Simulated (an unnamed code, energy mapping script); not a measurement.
# Fe2As: energy mapping under PBEsol

How strongly do the moments of Fe2As couple under PBEsol? The plan is to run several orders and fit a Heisenberg model.

Calculated with the unnamed code; PBEsol; plane waves, collinear spin, no spin–orbit coupling.

The database entry behind the starting cell is an old determination (1935), so it need not match the best structure at ambient conditions.

In doubt: warnings of the run leave room for a lower electronic state (step 3), so energies may not be the lowest and differences between runs may mislead.

### 1. The structure

The structure is tetragonal, space group P4/nmm (No. 129). Conventional cell: a = 3.627 Å, b = 3.627 Å, c = 5.973 Å, α = 90.00°, β = 90.00°, γ = 90.00°. Nearest to Fe lie 4 As at 2.41 Å and 8 Fe at 2.56 to 2.68 Å. Fe has 5 As at 2.42 to 2.59 Å and 4 Fe at 2.68 Å nearest. Nearest to As lie 9 Fe at 2.41 to 2.59 Å. Farther neighbours are not listed.

As a file:

```cif
data_structure
_symmetry_space_group_name_H-M 'P 1'
_symmetry_Int_Tables_number 1
_cell_length_a 3.6270
_cell_length_b 3.6270
_cell_length_c 5.9730
_cell_angle_alpha 90.000
_cell_angle_beta 90.000
_cell_angle_gamma 90.000
_cell_volume 78.58
loop_
_atom_site_label
_atom_site_type_symbol
_atom_site_fract_x
_atom_site_fract_y
_atom_site_fract_z
_atom_site_occupancy
Fe1 Fe 0.00000 0.00000 0.00000 1
Fe2 Fe 0.50000 0.50000 0.00000 1
Fe3 Fe 0.00000 0.50000 0.33000 1
Fe4 Fe 0.50000 0.00000 0.67000 1
As5 As 0.00000 0.50000 0.73500 1
As6 As 0.50000 0.00000 0.26500 1
```

A plain semilocal functional is the cheapest rung. It tends to spread open shells too far.

### 2. Order 1: parallel, cell A of 6 atoms

The parallel order is the zero of energy for this cell and mesh.

File input.yaml:

```yaml
crystal:
  lattice:
    - [3.627, 0.0, 0.0]
    - [0.0, 3.627, 0.0]
    - [0.0, 0.0, 5.973]
  atoms:
    - { symbol: Fe, position: [0.0, 0.0, 0.0], spin: 2.8 }
    - { symbol: Fe, position: [0.5, 0.5, 0.0], spin: 2.8 }
    - { symbol: Fe, position: [0.0, 0.5, 0.33], spin: 2.8 }
    - { symbol: Fe, position: [0.5, 0.0, 0.67], spin: 2.8 }
    - { symbol: As, position: [0.0, 0.5, 0.735] }
    - { symbol: As, position: [0.5, 0.0, 0.265] }
magnetization:
  spin_polarized: true
kpoints:
  mp_grid: { grid: [12, 12, 8] }
hamiltonian:
  xc: pbesol
scf:
  occupations: { method: fermi_dirac, width: 0.1 }
output:
  eigenvalues: true
```

Started as:

```sh
> dft run input.yaml --threads 8 --pin off --max-ram 61440MiB --backend cuda --events-out ev --progress --plain --runs-dir out
```

Numbers of over 12 decimals in the logs are rounded to 6 here.

Log:

```text
Engine: dft, aarch64-unknown-linux-gnu
Pseudopotentials: kind: paw
Pseudopotential: Fe, paw, valence charge 16, recommended cutoff 420 eV (normal), Fe.paw
Pseudopotential: As, paw, valence charge 15, recommended cutoff 420 eV (normal), As.paw
Functional definition: PBEsol
  exchange = pbesol_x
  correlation = pbesol_c
device memory: the entry about to start is reckoned to put 14.6 GiB on a device that reports 182.5 GiB free
GPU FFT provider: cuFFT
GPU libraries: cuBLAS 13.8.1, cuFFT 12.4.0, cuSOLVER 12.3.2
GPU matrix products: emulated (plane waves: as basis.precision tells), large ones in fixed point in workspaces of 1.00 GiB
Crystal: 6 atoms, lattice volume = 78.576 Å³
Basis set: ecut = 420 eV, 1523 PW (Γ)
Bands: 64, of which v1, the nominal top of the filled ones, is band 47 counted from 1 (46 counted from 0)
Symmetry: 16 space group operations
Space group: P4/nmm (ITA 129), of the structure as read, at distance tolerance 4.3e-5 Å
Magnetic group: BNS 129.411 (UNI 1071), of the structure as read, at distance tolerance 4.3e-5 Å
k-points: 140 of 1152
Non-local potential: Fe, projectors of the file, l = 0: 3, l = 1: 2, l = 2: 3, l = 3: 1
Non-local potential: As, projectors of the file, l = 0: 2, l = 1: 2, l = 2: 3, l = 3: 1
PAW form: soft (Blöchl's): semilocal exchange-correlation on the pseudo side does not see the compensation charge
PAW frozen core: Fe, regenerated for the run's functional, and the local potential with it (the file was generated under x = pbe(κ = 0.804, μ = 0.219515), c = pbe(β = 0.066725))
PAW frozen core: As, regenerated for the run's functional, and the local potential with it (the file was generated under x = pbe(κ = 0.804, μ = 0.219515), c = pbe(β = 0.066725))
PAW one-centre angular grid: Fe, 590 points (default); XC on 64 Gauss nodes
PAW one-centre angular grid: As, 590 points (default); XC on 64 Gauss nodes
Initial density: superposition of atomic densities (chi_scale 0.1, normalization cell)
Starting moments: Σ|m| = 11.2 μB on 4 of 6 sites
Initial wavefunctions: pseudopotential atomic-orbital guess
GPU buffer pool allocated for 25000 grid points (all kernels)
GPU transforms: local potential and band sums: pruned to the plane-wave sphere, on 25×25×40
Functional: x = pbesol(κ = 0.804, μ = 0.123457), c = pbesol(β = 0.046)
SCF iter   1: F=—  HF=-27419.874860 eV  |F-HF|=—  |Δ(HF+E_count)|=         —  Δρ=1.09e-1 (↑1.09e-1 ↓7.06e-2)  dr2=3.73e0  dr2_m=5.11e0  M=7.615 μB ∫|m|=8.101 μB  β_m=0.30  ethr=3.10e-3  ⟨swp⟩=5.3  Hψ=58059  notcnv=0  defer=58
Mixer restart at iter 1: flushing history
preconditioner: auto → Kerker (q_TF=auto, 2.811 Å⁻¹)  [metal: Δε(μ)=0.001 eV  Ē_g=8.572 eV  σ=0.100 eV  W_gap=0.00  n_scr=36 (ndim 8)  ℏωp=27.1 eV  f_vac=0.000  D(μ)=7.37/eV (n_scr^D=106)]
spin=Collinear: Kerker preconditioning applied to the charge; magnetization (m = ρ↑ − ρ↓) channel mixes plain (no charge-response kernel on spin).
SCF iter   2: F=—  HF=-27419.404235 eV  |F-HF|=—  |Δ(HF+E_count)|=   4.71e-1  Δρ=6.24e-2 (↑6.18e-2 ↓6.24e-2)  dr2=2.31e0  dr2_m=2.62e0  M=7.523 μB ∫|m|=8.069 μB  β_m=0.57  ethr=3.10e-3  ⟨swp⟩=2.0  Hψ=23793  notcnv=0  defer=925
SCF iter   3: F=—  HF=-27422.046352 eV  |F-HF|=—  |Δ(HF+E_count)|=    2.64e0  Δρ=3.60e-2 (↑3.60e-2 ↓2.98e-2)  dr2=1.30e0  dr2_m=6.99e-1  M=6.801 μB ∫|m|=7.429 μB  β_m=0.76  ethr=2.46e-3  ⟨swp⟩=3.0  Hψ=27670  notcnv=0  defer=924
SCF iter   4: F=—  HF=-27422.105813 eV  |F-HF|=—  |Δ(HF+E_count)|=   5.95e-2  Δρ=1.46e-2 (↑1.46e-2 ↓7.79e-3)  dr2=6.63e-1  dr2_m=3.18e-2  M=6.485 μB ∫|m|=7.111 μB  β_m=0.79  ethr=1.39e-3  ⟨swp⟩=2.8  Hψ=28196  notcnv=0  defer=1120
SCF iter   5: F=—  HF=-27422.029817 eV  |F-HF|=—  |Δ(HF+E_count)|=   7.60e-2  Δρ=2.13e-2 (↑7.54e-3 ↓2.13e-2)  dr2=4.88e-1  dr2_m=4.67e-2  M=6.535 μB ∫|m|=7.118 μB  β_m=0.66  ethr=7.05e-4  ⟨swp⟩=2.6  Hψ=25855  notcnv=0  defer=1121
SCF iter   6: F=—  HF=-27422.057334 eV  |F-HF|=—  |Δ(HF+E_count)|=   2.75e-2  Δρ=8.55e-3 (↑3.89e-3 ↓8.55e-3)  dr2=5.81e-2  dr2_m=1.64e-2  M=6.564 μB ∫|m|=7.152 μB  β_m=0.83  ethr=5.19e-4  ⟨swp⟩=2.2  Hψ=26810  notcnv=0  defer=1064
SCF iter   7: F=—  HF=-27422.052349 eV  |F-HF|=—  |Δ(HF+E_count)|=         —  Δρ=4.29e-3 (↑1.61e-3 ↓4.29e-3)  dr2=2.75e-2  dr2_m=2.01e-3  M=6.622 μB ∫|m|=7.233 μB  β_m=0.83  ethr=6.18e-5  ⟨swp⟩=2.4  Hψ=32776  notcnv=0  defer=1064
Mixer restart at iter 7: flushing history
SCF iter   8: F=—  HF=-27422.063025 eV  |F-HF|=—  |Δ(HF+E_count)|=   1.07e-2  Δρ=2.28e-3 (↑2.28e-3 ↓1.29e-3)  dr2=6.21e-3  dr2_m=1.52e-3  M=6.588 μB ∫|m|=7.196 μB  β_m=0.83  ethr=2.93e-5  ⟨swp⟩=2.0  Hψ=34564  notcnv=0  defer=1008
SCF iter   9: F=—  HF=-27422.060679 eV  |F-HF|=—  |Δ(HF+E_count)|=   2.35e-3  Δρ=1.60e-3 (↑1.33e-3 ↓1.60e-3)  dr2=9.90e-3  dr2_m=2.89e-5  M=6.592 μB ∫|m|=7.201 μB  β_m=0.77  ethr=6.60e-6  ⟨swp⟩=2.0  Hψ=33023  notcnv=0  defer=1008
SCF iter  10: F=—  HF=-27422.058111 eV  |F-HF|=—  |Δ(HF+E_count)|=   2.57e-3  Δρ=1.22e-3 (↑8.99e-4 ↓1.22e-3)  dr2=2.02e-3  dr2_m=4.89e-5  M=6.581 μB ∫|m|=7.185 μB  β_m=0.79  ethr=6.60e-6  ⟨swp⟩=2.0  Hψ=31080  notcnv=0  defer=1008
SCF iter  11: F=—  HF=-27422.058885 eV  |F-HF|=—  |Δ(HF+E_count)|=   7.74e-4  Δρ=4.57e-4 (↑4.57e-4 ↓4.16e-4)  dr2=2.47e-4  dr2_m=6.91e-5  M=6.587 μB ∫|m|=7.192 μB  β_m=0.78  ethr=2.15e-6  ⟨swp⟩=2.0  Hψ=28859  notcnv=0  defer=1008
SCF iter  12: F=—  HF=-27422.058926 eV  |F-HF|=—  |Δ(HF+E_count)|=   4.06e-5  Δρ=5.37e-4 (↑9.45e-5 ↓5.37e-4)  dr2=2.34e-4  dr2_m=5.29e-5  M=6.591 μB ∫|m|=7.196 μB  β_m=0.89  ethr=2.62e-7  ⟨swp⟩=2.0  Hψ=29371  notcnv=0  defer=1008
SCF iter  13: F=—  HF=-27422.058969 eV  |F-HF|=—  |Δ(HF+E_count)|=   4.36e-5  Δρ=3.15e-4 (↑3.15e-4 ↓1.58e-4)  dr2=1.28e-4  dr2_m=4.96e-6  M=6.591 μB ∫|m|=7.196 μB  β_m=0.74  ethr=2.48e-7  ⟨swp⟩=2.0  Hψ=29741  notcnv=0  defer=1008
SCF iter  14: F=—  HF=-27422.058926 eV  |F-HF|=—  |Δ(HF+E_count)|=   4.36e-5  Δρ=1.24e-4 (↑8.71e-5 ↓1.24e-4)  dr2=2.98e-5  dr2_m=3.63e-7  M=6.591 μB ∫|m|=7.197 μB  β_m=0.80  ethr=1.36e-7  ⟨swp⟩=2.1  Hψ=26289  notcnv=0  defer=1008
SCF iter  15: F=—  HF=-27422.058924 eV  |F-HF|=—  |Δ(HF+E_count)|=   1.99e-6  Δρ=5.62e-5 (↑1.62e-5 ↓5.62e-5)  dr2=4.19e-6  dr2_m=3.49e-7  M=6.592 μB ∫|m|=7.198 μB  β_m=0.90  ethr=3.17e-8  ⟨swp⟩=2.2  Hψ=23650  notcnv=0  defer=1008
SCF iter  16: F=—  HF=-27422.058923 eV  |F-HF|=—  |Δ(HF+E_count)|=   9.87e-8  Δρ=1.13e-5 (↑1.03e-5 ↓1.13e-5)  dr2=2.52e-7  dr2_m=1.18e-8  M=6.592 μB ∫|m|=7.198 μB  β_m=0.95  ethr=4.46e-9  ⟨swp⟩=1.9  Hψ=20374  notcnv=0  defer=1008
SCF iter  17: F=—  HF=-27422.058923 eV  |F-HF|=—  |Δ(HF+E_count)|=   5.97e-9  Δρ=8.31e-6 (↑1.12e-6 ↓8.31e-6)  dr2=7.06e-8  dr2_m=1.08e-8  M=6.592 μB ∫|m|=7.198 μB  β_m=0.92  ethr=2.68e-10  ⟨swp⟩=2.0  Hψ=22199  notcnv=0  defer=1008
SCF iter  18: F=-27422.058923 eV  HF=-27422.058923 eV  |F-HF|=1.31e-9  |Δ(HF+E_count)|=   4.43e-9  Δρ=8.53e-7 (↑7.87e-7 ↓8.53e-7)  dr2=1.41e-9  dr2_m=5.57e-11  M=6.592 μB ∫|m|=7.198 μB  ethr=7.52e-11  ⟨swp⟩=7.2  Hψ=58578  notcnv=0
SCF 1 converged in 18 iterations: F = -27422.058923 eV  dr2 = 1.41e-9
  greatest PAW one-centre occupation: 1.003 electrons in one spin orbital (limit 2), on the Fe atom at site 3 (counted from 0), in its partial waves of l = 1
SCF converged after 18 iterations
Magnetization: 6.5919 μB (50.2959 up, 43.7041 down)
Absolute magnetization: 7.1980 μB (∫|ρ↑−ρ↓|, with the PAW one-centre terms)
Spin contamination: 0.1662 ħ² per cell (⟨S²⟩ above its minimum at these occupations)
Per-site moments (μB) at R_I (Å): [(1.065904, 0.992933), (1.065904, 0.992933), (2.292779, 0.9978643125), (2.292779, 0.997864), (-0.051947, 0.992933), (-0.051947, 0.992933)]
Free energy (F): -27422.058923 eV
Harris-Foulkes:  -27422.058923 eV  (|F-HF|=1.31e-9)
Internal energy: -27421.842698 eV  (E = F + TS)
E sigma→0 (E₀):  -27421.950811 eV
Entropy (-TS):   -0.216225 eV (-36.038 meV/atom)
Fermi energy:    17.135506 eV
--- Per-component energies (eV) ---
  E_band       = -1226.524631
  E_kinetic    = 1617.776361
  E_local      = -11889.982708  (includes V_loc(G=0)·N_el)
  E_nonlocal   = -446.879147
  E_hartree    = 5499.665252
  E_xc         = -626.409656
  E_vxc        = -765.251653  (∫ρ·V_xc dr)
  E_paw        = -8934.100697  (= ΣΔE_a)
  E_vpaw       = -741.516527  (= ΣTr[D̂ρ^β])
  E_aug_tail   = 0.003480  (compensation charges beyond the density's cutoff)
  E_ewald      = -12644.565247
  E_core_change = 2.649664  (= ΣΔE_core)
  E_smearing   = -0.216225  (= −TS)
  E_closure    = -0.000000  (closes the sum)
  Σ components = -27422.058923   (vs F -27422.058923, Δ=0.00e0)
--- Band table (eV; the first three rows and the last of 280) ---
  k-point 0 ↑: bands = [... 43 lower, 15.5463, 15.8345, 15.8345, 16.4157, 16.4576, 16.4576, 16.6866, 17.6252, ... 13 higher]
  k-point 1 ↑: bands = [... 43 lower, 15.5006, 15.7613, 15.7613, 16.4278, 16.6122, 16.6122, 16.6865, 17.6253, ... 13 higher]
  k-point 2 ↑: bands = [... 43 lower, 15.3711, 15.6210, 15.6210, 16.4558, 16.6860, 16.9634, 16.9634, 17.6252, ... 13 higher]
  k-point 139 ↓: bands = [... 43 lower, 16.9694, 17.2225, 17.2225, 17.8602, 17.8602, 18.0362, 18.0362, 18.1874, ... 13 higher]
```

Wall time 6.3 s (1 × NVIDIA GB200 with 8 threads of Arm Neoverse V2, shared host); peak memory 1.3 GiB; 30 s of CPU time.

Spin moment in the sphere by atom:

```tsv
atom	spin moment in the sphere (μB)
Fe1	1.07
Fe2	1.07
Fe3	2.29
Fe4	2.29
As5	-0.05
As6	-0.05
```

The run ends ferromagnetic.

### 3. Order 2: compensated +−+−, cell A of 6 atoms

This order reverses 2 of the 2 neighbours at 2.56 Å and 2 of the 4 neighbours at 2.68 Å, counted for an average magnetic atom.

input.yaml, the sections that differ from step 2:

```yaml
crystal:
  lattice:
    - [3.627, 0.0, 0.0]
    - [0.0, 3.627, 0.0]
    - [0.0, 0.0, 5.973]
  atoms:
    - { symbol: Fe, position: [0.0, 0.0, 0.0], spin: 2.8 }
    - { symbol: Fe, position: [0.5, 0.5, 0.0], spin: -2.8 }
    - { symbol: Fe, position: [0.0, 0.5, 0.33], spin: 2.8 }
    - { symbol: Fe, position: [0.5, 0.0, 0.67], spin: -2.8 }
    - { symbol: As, position: [0.0, 0.5, 0.735] }
    - { symbol: As, position: [0.5, 0.0, 0.265] }
# magnetization, kpoints, hamiltonian, scf, output: as in step 2
```

Log:

```text
[...]
Crystal: 6 atoms, lattice volume = 78.576 Å³
Basis set: ecut = 420 eV, 1523 PW (Γ)
Bands: 64, of which v1, the nominal top of the filled ones, is band 47 counted from 1 (46 counted from 0)
Symmetry: 4 space group operations
[...]
k-points: 245 of 1152 (time reversal used)
[...]
Starting moments: Σ|m| = 11.2 μB on 4 of 6 sites
Starting magnetic order: antiferromagnet; an inversion exchanges its spin sublattices: spin-degenerate at every k-point
[...]
SCF iter   1: F=—  HF=-27419.590849 eV  |F-HF|=—  |Δ(HF+E_count)|=         —  Δρ=8.86e-2 (↑8.86e-2 ↓8.86e-2)  dr2=4.06e0  dr2_m=4.70e0  M=0.000 μB ∫|m|=8.203 μB  β_m=0.30  ethr=3.10e-3  ⟨swp⟩=5.0  Hψ=102265  notcnv=0  defer=122
[...]
SCF iter   2: F=—  HF=-27419.080819 eV  |F-HF|=—  |Δ(HF+E_count)|=   5.10e-1  Δρ=5.84e-2 (↑5.84e-2 ↓5.84e-2)  dr2=2.54e0  dr2_m=2.28e0  M=-0.000 μB ∫|m|=8.271 μB  β_m=0.55  ethr=3.10e-3  ⟨swp⟩=2.0  Hψ=41236  notcnv=0  defer=1662
[...]
SCF iter  10: F=—  HF=-27421.799911 eV  |F-HF|=—  |Δ(HF+E_count)|=         —  Δρ=3.74e-2 (↑3.74e-2 ↓3.47e-2)  dr2=1.91e-2  dr2_m=9.31e-1  M=-1.156 μB ∫|m|=5.924 μB  β_m=0.97  ethr=2.25e-6  ⟨swp⟩=2.0  Hψ=51415  notcnv=0  defer=1544
[...]
SCF iter  11: F=—  HF=-27421.865061 eV  |F-HF|=—  |Δ(HF+E_count)|=   6.51e-2  Δρ=3.72e-2 (↑3.47e-2 ↓3.72e-2)  dr2=1.97e-2  dr2_m=9.24e-1  M=-2.214 μB ∫|m|=6.913 μB  β_m=0.99  ethr=2.25e-6  ⟨swp⟩=2.5  Hψ=62888  notcnv=0  defer=1544
[...]
SCF iter  25: F=-27421.809022 eV  HF=-27421.809022 eV  |F-HF|=8.19e-8  |Δ(HF+E_count)|=   3.39e-9  Δρ=7.81e-6 (↑7.81e-6 ↓2.26e-6)  dr2=8.94e-8  dr2_m=6.31e-9  M=-3.288 μB ∫|m|=7.873 μB  ethr=5.23e-11  ⟨swp⟩=7.6  Hψ=118881  notcnv=0
SCF 1 converged in 25 iterations: F = -27421.809022 eV  dr2 = 8.94e-8
[...]
Starting moments: Σ|m| = 11.2 μB on 4 of 6 sites; this step starts from the density that it was given
[...]
SCF 2 converged in 19 iterations: F = -27422.058923 eV  dr2 = 4.03e-9
[...]
WARN: the run's close named another order or size of the moments than the input gives or it holds, and an SCF from ferromagnetic starting moments (-2.80, -2.80, -2.80, -2.80, 0.00, 0.00 Bohr magnetons, atom by atom) closed 249.90 meV lower in free energy than the state that the run had reached: every number and product of the report is of that SCF, unless a later one, a look outside its group or a two-sided probe led [...]
SCF converged after 19 iterations
Magnetization: -6.5919 μB (43.7041 up, 50.2959 down)
Absolute magnetization: 7.1980 μB (∫|ρ↑−ρ↓|, with the PAW one-centre terms)
[...]
Per-site moments (μB) at R_I (Å): [(-1.065894, 0.992933), (-1.065897, 0.992933), (-2.292788, 0.9978643125), (-2.292787, 0.997864), (0.051946, 0.992933), (0.051946, 0.992933)]
Free energy (F): -27422.058923 eV
[...]
Internal energy: -27421.842698 eV  (E = F + TS)
E sigma→0 (E₀):  -27421.950811 eV
Entropy (-TS):   -0.216225 eV (-36.037 meV/atom)
Fermi energy:    17.135510 eV
[...]
--- Band table (eV; the first three rows and the last of 490) ---
  k-point 0 ↑: bands = [... 43 lower, 17.2655, 17.4838, 17.4838, 17.8037, 17.9253, 17.9253, 18.0204, 18.5656, ... 8 higher]
  k-point 1 ↑: bands = [... 43 lower, 17.2377, 17.3287, 17.3287, 17.8526, 18.0205, 18.0935, 18.0935, 18.5656, ... 8 higher]
  k-point 2 ↑: bands = [... 43 lower, 17.0603, 17.1545, 17.1667, 17.9541, 18.0213, 18.4121, 18.4121, 18.5656, ... 8 higher]
  k-point 244 ↓: bands = [... 43 lower, 15.1456, 15.6800, 15.6800, 15.9156, 15.9156, 16.2039, 16.2039, 16.3854, ... 8 higher]
```

Run time: 51 s. Hardware: 1 × NVIDIA GB200 with 8 threads; peak memory 5.8 GiB.

Spin moment in the sphere by atom:

```tsv
atom	spin moment in the sphere (μB)
Fe1	-1.07
Fe2	-1.07
Fe3	-2.29
Fe4	-2.29
As5	0.05
As6	0.05
```

The run ends ferromagnetic, not as typed: a moment turned or collapsed in the SCF or in the program's search for a lower state.

### 4. Compensated ++−− start in cell A (6 atoms)

This order reverses 0 of the 2 neighbours at 2.56 Å and 4 of the 4 neighbours at 2.68 Å, counted for an average magnetic atom.

input.yaml, the sections that differ from step 3:

```yaml
crystal:
  lattice:
    - [3.627, 0.0, 0.0]
    - [0.0, 3.627, 0.0]
    - [0.0, 0.0, 5.973]
  atoms:
    - { symbol: Fe, position: [0.0, 0.0, 0.0], spin: 2.8 }
    - { symbol: Fe, position: [0.5, 0.5, 0.0], spin: 2.8 }
    - { symbol: Fe, position: [0.0, 0.5, 0.33], spin: -2.8 }
    - { symbol: Fe, position: [0.5, 0.0, 0.67], spin: -2.8 }
    - { symbol: As, position: [0.0, 0.5, 0.735] }
    - { symbol: As, position: [0.5, 0.0, 0.265] }
# magnetization, kpoints, hamiltonian, scf, output: as in step 3
```

Log:

```text
[...]
Crystal: 6 atoms, lattice volume = 78.576 Å³
Basis set: ecut = 420 eV, 1523 PW (Γ)
Bands: 64, of which v1, the nominal top of the filled ones, is band 47 counted from 1 (46 counted from 0)
Symmetry: 16 space group operations
[...]
k-points: 140 of 1152
[...]
Starting moments: Σ|m| = 11.2 μB on 4 of 6 sites
[...]
k-point 0 ↑: bands = [... 43 lower, 17.2655, 17.4838, 17.4838, 17.8037, 17.9254, 17.9254, 18.0204, 18.5657, ... 8 higher]
  k-point 1 ↑: bands = [... 43 lower, 17.2377, 17.3287, 17.3287, 17.8527, 18.0205, 18.0935, 18.0935, 18.5657, ... 8 higher]
  k-point 2 ↑: bands = [... 43 lower, 17.0603, 17.1545, 17.1667, 17.9541, 18.0213, 18.4121, 18.4121, 18.5657, ... 8 higher]
  k-point 139 ↓: bands = [... 43 lower, 15.1456, 15.6801, 15.6801, 15.9156, 15.9156, 16.2039, 16.2039, 16.3854, ... 8 higher]
[key lines of the parts left out:]
SCF converged after 19 iterations
Magnetization: -6.5919 μB (43.7041 up, 50.2959 down)
Free energy (F): -27422.058923 eV
Fermi energy:    17.135530 eV
```

Elapsed: 8.3 s, on 1 × NVIDIA GB200 with 8 threads; peak memory 1.3 GiB.

The run ends ferromagnetic, not as typed: a moment turned or collapsed in the SCF or in the program's search for a lower state.

### 5. Order 4: uncompensated +−++, cell A of 6 atoms

This order reverses 2 of the 2 neighbours at 2.56 Å and 2 of the 4 neighbours at 2.68 Å, counted for an average magnetic atom.

input.yaml, the sections that differ from step 4:

```yaml
crystal:
  lattice:
    - [3.627, 0.0, 0.0]
    - [0.0, 3.627, 0.0]
    - [0.0, 0.0, 5.973]
  atoms:
    - { symbol: Fe, position: [0.0, 0.0, 0.0], spin: 2.8 }
    - { symbol: Fe, position: [0.5, 0.5, 0.0], spin: -2.8 }
    - { symbol: Fe, position: [0.0, 0.5, 0.33], spin: 2.8 }
    - { symbol: Fe, position: [0.5, 0.0, 0.67], spin: 2.8 }
    - { symbol: As, position: [0.0, 0.5, 0.735] }
    - { symbol: As, position: [0.5, 0.0, 0.265] }
# magnetization, kpoints, hamiltonian, scf, output: as in step 4
```

Log:

```text
[...]
Crystal: 6 atoms, lattice volume = 78.576 Å³
Basis set: ecut = 420 eV, 1523 PW (Γ)
Bands: 64, of which v1, the nominal top of the filled ones, is band 47 counted from 1 (46 counted from 0)
Symmetry: 8 space group operations
[...]
k-points: 140 of 1152 (time reversal used)
[...]
k-point 0 ↑: bands = [... 43 lower, 15.5463, 15.8345, 15.8345, 16.4157, 16.4577, 16.4577, 16.6866, 17.6253, ... 8 higher]
  k-point 1 ↑: bands = [... 43 lower, 15.5006, 15.7613, 15.7613, 16.4278, 16.6122, 16.6122, 16.6865, 17.6253, ... 8 higher]
  k-point 2 ↑: bands = [... 43 lower, 15.3711, 15.6210, 15.6210, 16.4558, 16.6861, 16.9634, 16.9634, 17.6253, ... 8 higher]
  k-point 139 ↓: bands = [... 43 lower, 16.9694, 17.2225, 17.2225, 17.8603, 17.8603, 18.0362, 18.0362, 18.1874, ... 8 higher]
[key lines of the parts left out:]
SCF converged after 21 iterations
Magnetization: 6.5919 μB (50.2959 up, 43.7041 down)
Free energy (F): -27422.058923 eV
Fermi energy:    17.135523 eV
```

Elapsed: 7.9 s, on 1 × NVIDIA GB200 with 8 threads; peak memory 1.4 GiB.

The run ends ferromagnetic, not as typed: a moment turned or collapsed in the SCF or in the program's search for a lower state.

(Continued in part 2 of 2.)

[Logs and program files are shortened in this print: banners, set-up blocks, solver, clock and traceback lines can be left out without a mark of their own.]

[Logs are printed without paths, hosts, clocks, repeated set-up lines and the standing remarks that a program may print on its own settings, such as how far it seeks lower states.]

[Hosts, paths, dates, database ids (printed as entryN), source tags and the programs' standing remarks are cut or masked in the printed files.]

[Where a cell is said to come from a database of computed structures, the database is the Materials Project.]
